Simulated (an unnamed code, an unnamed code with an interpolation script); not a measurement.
# G0W0 band structure of K2SnCl6 (Fm-3m), part 2 of 3

Wanted: quasiparticle gap and band widths of K2SnCl6 (Fm-3m) over the whole zone.

unnamed code; PBEsol, Wannier functions and G0W0, plane waves, PAW. Known limits of the many-body steps: not at the basis limit; no spin-orbit coupling.

So far. Step 2 (PBEsol bands): The gap is direct, at Γ.

The database entry behind the starting cell is an old determination (1935), so it need not match the best structure at ambient conditions.

### 3. Wannier functions (Cl:3p K:4s Sn:5p) on 8×8×8

Localised functions give a small Hamiltonian that interpolates between mesh points at no cost.

This step: maximally localised Wannier functions, PBEsol, plane waves, PAW; PAW set soft_1.

input.yaml

```yaml
crystal:
  lattice:
    - [0.0, 4.9915, 4.9915]
    - [4.9915, 0.0, 4.9915]
    - [4.9915, 4.9915, 0.0]
  atoms:
    - { symbol: K, position: [0.25, 0.25, 0.25] }
    - { symbol: K, position: [0.75, 0.75, 0.75] }
    - { symbol: Sn, position: [0.0, 0.0, 0.0] }
    - { symbol: Cl, position: [0.755, 0.245, 0.245] }
    - { symbol: Cl, position: [0.245, 0.755, 0.245] }
    - { symbol: Cl, position: [0.245, 0.755, 0.755] }
    - { symbol: Cl, position: [0.755, 0.245, 0.755] }
    - { symbol: Cl, position: [0.245, 0.245, 0.755] }
    - { symbol: Cl, position: [0.755, 0.755, 0.245] }
kpoints:
  mp_grid: { grid: [4, 4, 4] }
hamiltonian:
  xc: pbesol
  pseudopotentials: { kind: paw, paw: { folder: soft_1 }, xc_functional: pbe }
scf:
  occupations: { method: fixed }
  n_extra_bands: 132
output:
  wannier:
    kmesh: [8, 8, 8]
    projections:
      - { species: Cl, l: p, shell: 3 }
      - { species: K, l: s, shell: 4 }
      - { species: Sn, l: p, shell: 5 }
    minimise: true
    write_hr: true
    seedname: w
    conv_tol: 1.0e-06
    max_iter: 20000
    stability_check: false
    disentanglement:
      window: [-0.33, 16.58]
      frozen_window: [-0.33, 8.43]
      conv_tol: 1.0e-08
```

Run with:

```
$ dft run input.yaml --threads 2 --pin off --max-ram 92160MiB --backend cuda --events-out ev --progress --plain --runs-dir out --devices 1 --max-vram 13GiB
```

Numbers of over 12 decimals in the logs are rounded to 6 here.

Log:

```text
[...]
GPUs: using 1 of 1 available (devices: 1).
[...]
GPU FFT provider: cuFFT
GPU libraries: cuBLAS 13.8.2, cuFFT 12.4.0, cuSOLVER 12.3.4
Crystal: 9 atoms, lattice volume = 248.727 Å³
Basis set: ecut = 420 eV, 4909 PW (Γ)
Bands: 169, of which v1, the nominal top of the filled ones, is band 37 counted from 1 (36 counted from 0)
Symmetry: 48 space group operations
[...]
k-points: 8 of 64
[...]
GPU buffer pool allocated for 110592 grid points (all kernels)
[...]
SCF iter   1: F=—  HF=-15363.310406 eV  |F-HF|=—  |Δ(HF+E_count)|=         —  Δρ=4.24e-2  dr2=7.49e0  ethr=3.10e-3  ⟨swp⟩=4.2  Hψ=4798  notcnv=0  defer=1018
[...]
SCF iter   8: F=-15359.907676 eV  HF=-15359.907676 eV  |F-HF|=4.20e-9  |Δ(HF+E_count)|=   9.67e-7  Δρ=3.05e-6  dr2=2.71e-8  ethr=1.35e-10  ⟨swp⟩=22.2  Hψ=16859  notcnv=0
SCF 1 converged in 8 iterations: F = -15359.907676 eV  dr2 = 2.71e-8
[...]
NSCF: frozen V_eff on 8 k-points
the band table was solved once the SCF had ended and its energy, with any forces and stress, was formed, with the checks that follow a solve (4874 applications of the Hamiltonian). They found nothing against the state; the energy, forces and stress were not computed again (output.eigenvalues in the input reference)
[...]
the Wannier pass solved 32 of the 512 points of its mesh, and has the states at the others by symmetry: states obtained by the crystal's operations at points that were solved too leave a residual of 4.20e-13 eV (read by the count's bands and the next), within 5.56e-6 eV
SCF converged after 8 iterations
Free energy (F): -15359.907676 eV
[...]
Internal energy: -15359.907676 eV  (E = F + TS)
E sigma→0 (E₀):  -15359.907676 eV
Fermi energy:    2.111920 eV
[...]
--- Band table (eV; the first three rows and the last of 8) ---
  k-point 0: bands = [... 33 lower, 1.5832, 2.1119, 2.1119, 2.1119, 4.4304, 7.4338, 8.4542, 8.4542, ... 128 higher]
  k-point 1: bands = [... 33 lower, 1.6087, 1.9485, 1.9485, 1.9957, 4.9123, 7.9811, 8.3613, 8.9955, ... 128 higher]
  k-point 2: bands = [... 33 lower, 1.6244, 1.8057, 1.8367, 1.8367, 5.3783, 8.1746, 8.9617, 9.1563, ... 128 higher]
  k-point 7: bands = [... 33 lower, 1.3665, 1.4853, 1.7815, 1.7815, 5.6690, 9.1639, 9.5385, 9.5385, ... 128 higher]
Wannier search: line search 1 of at most 20000: gauge-dependent spread (as the search counts it) 99.0876173 Å², largest recent change 2.2e1 Å² against conv_tol 1.0e-6 Å², 0 stops escaped
[...]
WARN: <dir> 596 periodic images of 596 elements of H(R) lie 4.88e-4 to 1.95e-3 Å beyond their element's nearest image, near the 9.77e-4 Å window within which an element is shared among its images; whether they share it moves the interpolated H(k) by 3.7e-3 eV (Frobenius norm, root mean square over the Brillouin zone); at the model's own mesh points H(k) does not change
```

Run time: 57 s. Hardware: 1 × NVIDIA H100 80GB HBM3 (shared by 6 runs) with 2 threads of AMD EPYC 7R13 (Zen 3), shared host; peak memory 2.9 GiB; 60 s of CPU time.

This step gave:

```yaml
gauge_invariant_spread: 61.95 Å²
diagonal_spread: 0.01060 Å²
off_diagonal_spread: 3.483 Å²
total_spread: 65.44 Å²
least_projectability: 1.12e-6
localisation_steps: 268
disentanglement_steps: 3416
r_m_s_interpolation_error: 8.73e-4 eV
r_m_s_error_near_the_gap: 9.12e-4 eV
```

Near the gap the model misses directly solved bands by 0.9 meV r.m.s. and by 19 meV at most in the window tested. This tests the starting bands, not the corrections carried with them.

Wannier functions, by row:

| function | x (Å) | y (Å) | z (Å) | spread (Å²) | nearest atom | distance (Å) |
| --- | --- | --- | --- | --- | --- | --- |
| 1 | 2.326 | 4.989 | 4.981 | 1.876 | Cl4 | 0.12 |
| 2 | 1.581 | 4.987 | 4.987 | 4.065 | Cl4 | 0.865 |
| 3 | 2.326 | 4.982 | 4.989 | 1.876 | Cl4 | 0.12 |
| 4 | 5.006 | 2.323 | 4.985 | 1.887 | Cl5 | 0.124 |
| 5 | 4.998 | 2.323 | 4.977 | 1.887 | Cl5 | 0.124 |
| 6 | 4.994 | 1.574 | 4.989 | 4.075 | Cl5 | 0.872 |
| 7 | 7.66 | 4.977 | 4.985 | 1.887 | Cl6 | 0.124 |
| 8 | 8.409 | 4.989 | 4.989 | 4.075 | Cl6 | 0.872 |
| 9 | 7.66 | 4.985 | 4.977 | 1.887 | Cl6 | 0.124 |
| 10 | 4.994 | 7.657 | 4.981 | 1.876 | Cl7 | 0.12 |
| 11 | 5.001 | 7.657 | 4.989 | 1.876 | Cl7 | 0.12 |
| 12 | 4.996 | 8.402 | 4.987 | 4.065 | Cl7 | 0.865 |
| 13 | 4.994 | 4.989 | 1.574 | 4.075 | Cl8 | 0.872 |
| 14 | 4.998 | 4.977 | 2.323 | 1.887 | Cl8 | 0.124 |
| 15 | 5.006 | 4.985 | 2.323 | 1.887 | Cl8 | 0.124 |
| 16 | 4.996 | 4.987 | 8.402 | 4.065 | Cl9 | 0.865 |
| 17 | 5.002 | 4.989 | 7.657 | 1.876 | Cl9 | 0.12 |
| 18 | 4.994 | 4.981 | 7.657 | 1.876 | Cl9 | 0.12 |
| 19 | 3.485 | 1.506 | 3.227 | 3.647 | K1 | 1.579 |
| 20 | 8.327 | 6.647 | 6.646 | 3.879 | K2 | 1.455 |
| 21 | 1.53 | -1.53 | -1.531 | 3.625 | K1 | 1.672 |
| 22 | 1.764 | 1.506 | 1.506 | 3.648 | K1 | 1.579 |
| 23 | -1.506 | -1.764 | 1.506 | 3.648 | K1 | 1.579 |

Frozen up to 6.32 eV; above it the model need not follow the bands. The electronic bands at the labelled points (eV, zero at the valence-band top):

| point | band 34 | band 35 | band 36 | band 37 | band 38 | band 39 | band 40 | band 41 |
| --- | --- | --- | --- | --- | --- | --- | --- | --- |
| Γ | -0.53 | 0.00 | 0.00 | 0.00 | 2.32 | 5.32 | 6.70 | 6.70 |
| halfway | -0.61 | -0.36 | -0.36 | -0.01 | 2.95 | 6.05 | 7.00 | 7.01 |
| X | -0.66 | -0.66 | -0.65 | -0.02 | 3.54 | 7.33 | 7.34 | 7.68 |
| halfway | -0.71 | -0.69 | -0.62 | -0.06 | 3.55 | 7.26 | 7.40 | 7.67 |
| U | -0.70 | -0.57 | -0.57 | -0.15 | 3.53 | 7.07 | 7.55 | 7.60 |
| jump to K | -0.70 | -0.57 | -0.57 | -0.15 | 3.53 | 7.07 | 7.55 | 7.60 |
| halfway | -0.49 | -0.28 | -0.24 | -0.15 | 2.98 | 6.10 | 6.61 | 7.05 |
| Γ | -0.53 | 0.00 | 0.00 | 0.00 | 2.32 | 5.32 | 6.70 | 6.70 |
| halfway | -0.50 | -0.16 | -0.16 | -0.12 | 2.80 | 5.87 | 6.25 | 7.21 |
| L | -0.49 | -0.31 | -0.28 | -0.28 | 3.27 | 6.06 | 7.06 | 7.65 |
| halfway | -0.57 | -0.55 | -0.31 | -0.30 | 3.41 | 6.59 | 7.40 | 7.60 |
| W | -0.75 | -0.63 | -0.33 | -0.33 | 3.56 | 7.24 | 7.51 | 7.53 |
| halfway | -0.72 | -0.64 | -0.63 | -0.10 | 3.55 | 7.29 | 7.39 | 7.65 |
| X | -0.66 | -0.66 | -0.65 | -0.02 | 3.54 | 7.33 | 7.34 | 7.68 |

The same for Kohn-Sham, solved directly:

| point | band 34 | band 35 | band 36 | band 37 | band 38 | band 39 | band 40 | band 41 |
| --- | --- | --- | --- | --- | --- | --- | --- | --- |
| Γ | -0.53 | 0.00 | 0.00 | 0.00 | 2.32 | 5.32 | 6.34 | 6.34 |
| X | -0.66 | -0.66 | -0.65 | -0.02 | 3.54 | 7.18 | 7.18 | 7.25 |
| U | -0.70 | -0.57 | -0.57 | -0.15 | 3.53 | 6.87 | 7.42 | 7.49 |
| K | -0.70 | -0.57 | -0.57 | -0.15 | 3.53 | 6.87 | 7.42 | 7.49 |
| Γ | -0.53 | 0.00 | 0.00 | 0.00 | 2.32 | 5.32 | 6.34 | 6.34 |
| L | -0.49 | -0.31 | -0.28 | -0.28 | 3.27 | 6.06 | 6.85 | 7.04 |
| W | -0.75 | -0.63 | -0.33 | -0.33 | 3.56 | 7.05 | 7.43 | 7.43 |
| X | -0.66 | -0.66 | -0.65 | -0.02 | 3.54 | 7.18 | 7.18 | 7.25 |

### 4. G0W0 at every point of the mesh: 4×4×4 mesh, 1037 empty bands, screening to 150 eV, PAW set soft_1 files

Now the one-shot GW correction: screening in the RPA, then the self-energy of the levels asked for.

This step: G0W0 on PBEsol, plane waves, PAW; PAW set soft_1.

input.yaml, the sections that differ from step 3:

```yaml
scf:
  occupations: { method: fixed }
gw:
  n_empty_bands: 1037
  ecut_chi: 150.0
  qp_bands: [v14, c5]
  screening: { model: contour_deformation }
# crystal, kpoints, hamiltonian: as in step 3
# output: removed
```

Log:

```text
GPUs: using 1 of 1 available (devices: 1).
[...]
GPU FFT provider: cuFFT
GPU libraries: cuBLAS 13.8.2, cuFFT 12.4.0, cuSOLVER 12.3.4
Crystal: 9 atoms, lattice volume = 248.727 Å³
Basis set: ecut = 420 eV, 4909 PW (Γ)
Bands: 46, of which v1, the nominal top of the filled ones, is band 37 counted from 1 (36 counted from 0)
Symmetry: 48 space group operations
[...]
k-points: 8 of 64
[...]
GPU buffer pool allocated for 110592 grid points (all kernels)
[...]
SCF iter   1: F=—  HF=-15363.303083 eV  |F-HF|=—  |Δ(HF+E_count)|=         —  Δρ=4.22e-2  dr2=7.40e0  ethr=3.10e-3  ⟨swp⟩=6.1  Hψ=1477  notcnv=0  defer=50
[...]
SCF iter   9: F=-15359.907676 eV  HF=-15359.907676 eV  |F-HF|=9.73e-9  |Δ(HF+E_count)|=   3.40e-7  Δρ=1.34e-6  dr2=6.04e-9  ethr=1.35e-10  ⟨swp⟩=20.0  Hψ=2176  notcnv=0
SCF 1 converged in 9 iterations: F = -15359.907676 eV  dr2 = 6.04e-9
[...]
G₀W₀ screening: q 1/8
[... further progress lines ...]
[...]
SCF converged after 9 iterations
Free energy (F): -15359.907676 eV
[...]
Internal energy: -15359.907676 eV  (E = F + TS)
E sigma→0 (E₀):  -15359.907676 eV
Fermi energy:    2.111929 eV
[...]
--- Band table (eV; the first three rows and the last of 8) ---
  k-point 0: bands = [... 33 lower, 1.5832, 2.1119, 2.1119, 2.1119, 4.4304, 7.4339, 8.4543, 8.4543, ... 5 higher]
  k-point 1: bands = [... 33 lower, 1.6087, 1.9485, 1.9485, 1.9957, 4.9123, 7.9812, 8.3613, 8.9955, ... 5 higher]
  k-point 2: bands = [... 33 lower, 1.6244, 1.8057, 1.8367, 1.8367, 5.3783, 8.1746, 8.9617, 9.1563, ... 5 higher]
  k-point 7: bands = [... 33 lower, 1.3665, 1.4853, 1.7815, 1.7815, 5.6690, 9.1639, 9.5385, 9.5385, ... 5 higher]
--- G₀W₀: contour deformation, 6 samples at zero and on the imaginary axis and 4 off it, 64 q-points, 1037 empty bands' worth ---
  eigenvalues of the whole cell's RPA ε∞ on this k-mesh (on a slab, of 1 + 4πα/V) = 2.7908, 2.7908, 2.7908; static W/v taken at q = 0 is 0.358322
  bands read: the sum over 1074 bands ends inside a degenerate multiplet in 2 slots, whose members it reads at an even weight; the widest, k=2: bands 1074 to 1075 (counted from 1) at 1/2 each
  `?` marks the rows in doubt; gw_qp.tsv's column doubts and the gw_qp event give each row's grounds
    ik  band        ε_KS         Σx   Σc(E_QP)       V_xc       Z   E_QP_lin       E_QP  E_QP is
     0    24     -0.0084   -19.7574     3.3631   -14.7734  0.7417    -1.7474    -1.6294  root ?
     0    25     -0.0084   -19.7574     3.3631   -14.7734  0.7417    -1.7474    -1.6294  root ?
     0    26     -0.0084   -19.7574     3.3631   -14.7734  0.7417    -1.7474    -1.6294  root ?
     0    27      1.3416   -20.7924     2.9313   -16.2144  0.7646    -0.3659    -0.3051  root
     0    28      1.3416   -20.7924     2.9313   -16.2144  0.7646    -0.3659    -0.3051  root
     0    29      1.3416   -20.7924     2.9313   -16.2144  0.7646    -0.3659    -0.3051  root
     0    30      1.4704   -21.2732     2.2343   -17.7050  0.7701     0.1056     0.1365  root
     0    31      1.4704   -21.2732     2.2343   -17.7050  0.7701     0.1056     0.1365  root
     0    32      1.5832   -20.9516     2.6387   -16.7633  0.7701    -0.0117     0.0336  root
     0    33      1.5832   -20.9516     2.6387   -16.7633  0.7701    -0.0117     0.0336  root
     0    34      1.5832   -20.9516     2.6387   -16.7633  0.7701    -0.0117     0.0336  root
     0    35      2.1119   -21.4339     2.7034   -17.1247  0.7731     0.4593     0.5061  root
     0    36      2.1119   -21.4339     2.7034   -17.1247  0.7731     0.4593     0.5061  root
     0    37      2.1119   -21.4339     2.7034   -17.1247  0.7731     0.4593     0.5061  root
     0    38      4.4304   -11.5760    -3.1025   -15.5708  0.8160     5.3278     5.3227  root
     0    39      7.4339    -4.2952    -3.4136    -8.3950  0.8522     8.1245     8.1202  root
     0    40      8.4543    -7.5532    -3.9143   -12.5332  0.8218     9.5252     9.5199  root
[...]
1    24      0.0290   -19.6268     3.3248   -14.6866  0.7431    -1.7032    -1.5865  root ?
     1    25      0.1183   -19.8080     3.3088   -14.8768  0.7450    -1.6173    -1.5041  root ?
     1    26      0.1183   -19.8080     3.3088   -14.8768  0.7450    -1.6173    -1.5041  root ?
[...]
2    24      0.1647   -19.5961     3.2313   -14.7660  0.7462    -1.5441    -1.4341  root ?
[...]
3    24     -0.0973   -19.4959     3.3730   -14.5092  0.7398    -1.8314    -1.7110  root ?
     3    25      0.2327   -19.8688     3.2629   -14.9787  0.7476    -1.5010    -1.3944  root ?
     3    26      0.2327   -19.8688     3.2629   -14.9787  0.7476    -1.5010    -1.3944  root ?
[...]
4    24     -0.0237   -19.4185     3.3216   -14.4876  0.7423    -1.7516    -1.6329  root ?
[...]
5    24      0.0765   -19.5134     3.2847   -14.6143  0.7450    -1.6523    -1.5379  root ?
     5    25      0.2678   -19.8564     3.2489   -14.9791  0.7483    -1.4653    -1.3606  root ?
     5    26      0.2714   -19.8202     3.1982   -15.0176  0.7484    -1.4348    -1.3330  root ?
[...]
6    24     -0.1836   -19.2523     3.3857   -14.2604  0.7377    -1.9127    -1.7898  root ?
[...]
7    24      0.0892   -19.4500     3.2678   -14.5686  0.7456    -1.6376    -1.5243  root ?
     7    25      0.0892   -19.4500     3.2678   -14.5686  0.7456    -1.6376    -1.5243  root ?
[...]
7    38      5.6690   -13.1583    -3.4584   -17.7039  0.8014     6.7676     6.7563  root
     7    39      9.1639    -8.6944    -4.1620   -13.9579  0.8206    10.2656    10.2655  root
     7    40      9.5385    -8.8356    -4.3601   -14.3957  0.8173    10.7576    10.7385  root
     7    41      9.5385    -8.8356    -4.3601   -14.3957  0.8173    10.7576    10.7385  root
     7    42      9.8733    -5.7277    -3.7267   -10.3498  0.8331    10.7788    10.7686  root
```

Elapsed: 2.2 min, on 1 × NVIDIA H100 80GB HBM3 (shared by 6 runs) with 2 threads; peak memory 2.8 GiB; 3.5 min of CPU time.

Numbers from this step:

| Quantity | Value |
| --- | --- |
| bands summed | 1074 |
| RPA ε∞ on this mesh (eigenvalues) | 2.791, 2.791, 2.791 |
| plane waves in the screening matrix | 1037 |
| q-points in the mesh | 64 |
| G0W0 gap on the mesh | 4.817 eV |
| k of the valence top | 0, 0, 0 |
| k of the conduction bottom | 0, 0, 0 |
| starting gap on the mesh | 2.318 eV |
| Z at the valence top | 0.7731 |
| Z at the conduction bottom | 0.8160 |
| least direct G0W0 gap on the computed points | 4.817 eV |

The gap on the mesh goes from 2.32 eV to 4.82 eV, a correction of +2.50 eV. Between the two edge states, bare exchange in place of the xc potential would open the gap by 8.30 eV, and correlation takes back 5.81 eV.

### 5. Interpolating the corrections

A script adds the corrections, carried to the Wannier functions and back, to the PBEsol levels, along the path and on a 9×9×9 mesh.

| Quantity | Value |
| --- | --- |
| G0W0 gap over the zone | 4.817 eV |
| valence top at | Γ |
| conduction bottom at | Γ |
| starting gap over the zone | 2.318 eV |
| least direct G0W0 gap | 4.817 eV |
| G0W0 gap on the mesh | 4.817 eV |
| valence width, start | 2.296 eV |
| valence width, G0W0 | 2.296 eV |
| gap by a rigid shift | 4.816 eV |

Levels solved directly plus the interpolated quasiparticle correction. Limits: finite bands, cutoff and mesh; no spin-orbit coupling. The quasiparticle bands at the labelled points (eV, zero at the valence-band top of each set):

| point | band 34 | band 35 | band 36 | band 37 | band 38 |
| --- | --- | --- | --- | --- | --- |
| Γ | -0.38 | -0.01 | -0.01 | -0.01 | 4.81 |
| halfway | -0.38 | -0.38 | -0.38 | -0.01 | 5.52 |
| X | -0.64 | -0.64 | -0.39 | -0.02 | 6.22 |
| halfway | -0.70 | -0.63 | -0.48 | -0.07 | 6.23 |
| U | -0.66 | -0.56 | -0.54 | -0.16 | 6.21 |
| jump to K | -0.66 | -0.56 | -0.54 | -0.16 | 6.21 |
| halfway | -0.44 | -0.28 | -0.23 | -0.18 | 5.56 |
| Γ | -0.38 | -0.01 | -0.01 | -0.01 | 4.81 |
| halfway | -0.44 | -0.16 | -0.16 | -0.13 | 5.35 |
| L | -0.46 | -0.34 | -0.23 | -0.23 | 5.91 |
| halfway | -0.55 | -0.55 | -0.30 | -0.29 | 6.08 |
| W | -0.69 | -0.48 | -0.35 | -0.35 | 6.24 |
| halfway | -0.66 | -0.65 | -0.49 | -0.12 | 6.23 |
| X | -0.64 | -0.64 | -0.39 | -0.02 | 6.22 |

The same for PBEsol:

| point | band 34 | band 35 | band 36 | band 37 | band 38 |
| --- | --- | --- | --- | --- | --- |
| Γ | -0.53 | 0.00 | 0.00 | 0.00 | 2.32 |
| X | -0.66 | -0.66 | -0.65 | -0.02 | 3.54 |
| U | -0.70 | -0.57 | -0.57 | -0.15 | 3.53 |
| K | -0.70 | -0.57 | -0.57 | -0.15 | 3.53 |
| Γ | -0.53 | 0.00 | 0.00 | 0.00 | 2.32 |
| L | -0.49 | -0.31 | -0.28 | -0.28 | 3.27 |
| W | -0.75 | -0.63 | -0.33 | -0.33 | 3.56 |
| X | -0.66 | -0.66 | -0.65 | -0.02 | 3.54 |

Minima of the lowest conduction band, from levels solved directly at the displaced points, plus the interpolated correction; masses are left empty at degenerate points, on flat bands and where the interpolated correction rules the curvature; G0W0 masses are rough. Conduction valleys, by row:

| point | k (reciprocal lattice) | valleys in the zone | G0W0 level above the valence top (eV) | PBEsol level above the valence top (eV) | G0W0 principal masses (m_e) | PBEsol principal masses (m_e) |
| --- | --- | --- | --- | --- | --- | --- |
| Γ | 0.000 0.000 0.000 | 1 | 4.817 | 2.318 | 0.416 0.416 0.416 | 0.445 0.445 0.445 |

Second differences of levels solved directly at the displaced points, plus the interpolated correction, at the quasiparticle band edges; no spin-orbit coupling; left empty where the band is flat or the interpolated correction rules the curvature. Effective masses, by row:

| carrier | point | Cartesian direction | band | PBEsol mass (m_e) | G0W0 mass (m_e) |
| --- | --- | --- | --- | --- | --- |
| hole | Γ | 100 | 36 | 0.933 | 0.899 |
| hole | Γ | 100 | 35 | 0.933 | 0.889 |
| hole | Γ | 010 | 36 | 0.933 | 0.899 |
| hole | Γ | 010 | 35 | 0.933 | 0.889 |
| hole | Γ | 001 | 36 | 0.933 | 0.899 |
| hole | Γ | 001 | 35 | 0.933 | 0.889 |
| hole | Γ | 110 | 36 | 1.316 | 1.444 |
| hole | Γ | 110 | 35 | 0.932 | 0.887 |
| hole | Γ | 111 | 37 | 2.233 | 2.496 |
| hole | Γ | 111 | 36 | 1.159 | 1.192 |
| hole | Γ | 111 | 35 | 1.159 | 1.199 |
| electron | Γ | 100 | 38 | 0.444 | 0.416 |
| electron | Γ | 010 | 38 | 0.444 | 0.416 |
| electron | Γ | 001 | 38 | 0.444 | 0.416 |
| electron | Γ | 110 | 38 | 0.444 | 0.416 |
| electron | Γ | 111 | 38 | 0.444 | 0.416 |

(Continued in part 3 of 3.)

[Paths, hosts, dates, memory and timing lines, banners, echoed tables and standing remarks are left out of the program output.]

[Logs are printed without paths, hosts, clocks, repeated set-up lines and the standing remarks that a program may print on its own settings, such as how far it seeks lower states.]

[Runs of the session that timed out or met a known fault of the program may be left out.]

[Hosts, paths, dates, database ids (printed as entryN), source tags and the programs' standing remarks are cut or masked in the printed files.]
